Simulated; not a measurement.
BeTe (F-43m), computed twice by G0W0.

```xyz
2
Lattice="0.0000 2.8315 2.8315 2.8315 0.0000 2.8315 2.8315 2.8315 0.0000" Properties=species:S:1:pos:R:3 pbc="T T T"
Be    0.0000    0.0000    0.0000
Te    4.2472    4.2472    4.2472
```

The cell and positions are those that the Materials Project relaxed with its own functionals (PBE, PBE+U or r2SCAN), kept fixed. Spin-orbit coupling is left out unless a run names it.

The first (start PBE, 4×4×4 mesh, 135 empty bands, screening to 120 eV, PAW set soft_1 files; 1 × NVIDIA H100 80GB HBM3 (shared by 6 runs) with 3 threads of AMD EPYC 7R13 (Zen 3), shared host) gave, on its mesh: starting gap 2.02 eV, G0W0 gap 2.79 eV, RPA ε∞ (mean) 9.03, 12 s.

**Question.** The second changes mesh from 4×4×4 to 6×6×6 and frequency model from contour deformation to plasmon pole. What does it give?

It gave: starting gap 2.03 eV, G0W0 gap 2.80 eV, RPA ε∞ (mean) 7.33, 18 s. The G0W0 gap moves by +0.01 eV, +0.01 eV from the start and +0.002 eV from the correction. Σc changes by −0.16 eV at the valence top and +0.13 eV at the conduction bottom, and Σx − Vxc between them by −0.29 eV.

Limits: not at the basis limit; no spin-orbit coupling; coarse k mesh.

[Paths, hosts, dates, memory and timing lines, banners, echoed tables and standing remarks are left out of the program output.]

[Logs are printed without paths, hosts, clocks, repeated set-up lines and the standing remarks that a program may print on its own settings, such as how far it seeks lower states.]

[Runs of the session that timed out or met a known fault of the program may be left out.]

[Cells called generated may have been cut or substituted from an entry of the Crystallography Open Database or the Materials Project.]

[Hosts, paths, dates, database ids (printed as entryN), source tags and the programs' standing remarks are cut or masked in the printed files.]
